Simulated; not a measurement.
# Calculated records

## The energy per atom of TiBr2 (P-3m1)

It takes space group P-3m1 (No. 164, trigonal). Conventional cell: a = 3.421 Å, b = 3.421 Å, c = 6.919 Å, α = 90.00°, β = 90.00°, γ = 120.00°. Nearest to Ti lie 6 Br at 2.59 Å. Nearest to Br lie 3 Ti at 2.59 Å. Farther neighbours and most contacts between anions are not listed.

```
Ti Br
1.0
     3.42069    0.00000    0.00000
    -1.71034    2.96240    0.00000
     0.00000    0.00000    6.91902
Ti Br
1 2
Direct
  0.00000 0.00000 0.00000
  0.33333 0.66667 0.24289
  0.66667 0.33333 0.75711
```

```yaml
method: plane-wave PAW DFT, PBEsol; relaxation of a reference phase for chemical potentials; PAW set soft_1
program: unnamed code
settings: cutoff 420 eV, 11×11×6 k-mesh, smearing width 0.05 eV, PAW set soft 1, starting moments 0.7 0 0 μB
cost: 1 run, 26 s in all on 4 threads of Intel Xeon 6975P-C (Granite Rapids), shared host (the runs of this entry)
notes: The program’s warnings: seeded moment not kept.
formation_energy_from_ti_hcp_and_br_solid_br2_cmce: -1.099 eV/atom
volume_per_atom_start_and_end: 27.94 and 23.37 Å³
cell_vectors_at_the_end_lengths: 3.421, 3.421, 6.919 Å
total_moment_per_atom: 0.03 μB
```

The cell shrank by 16.3 % in volume. First to last step the energy falls by 0.238 eV, across changes of basis; the largest move, 0.06 Å, is that of Br3 and 1 other atom alike.

[Logs are printed without paths, hosts, clocks, repeated set-up lines and the standing remarks that a program may print on its own settings, such as how far it seeks lower states.]

[Hosts, paths, dates, database ids (printed as entryN), source tags and the programs' standing remarks are cut or masked in the printed files.]
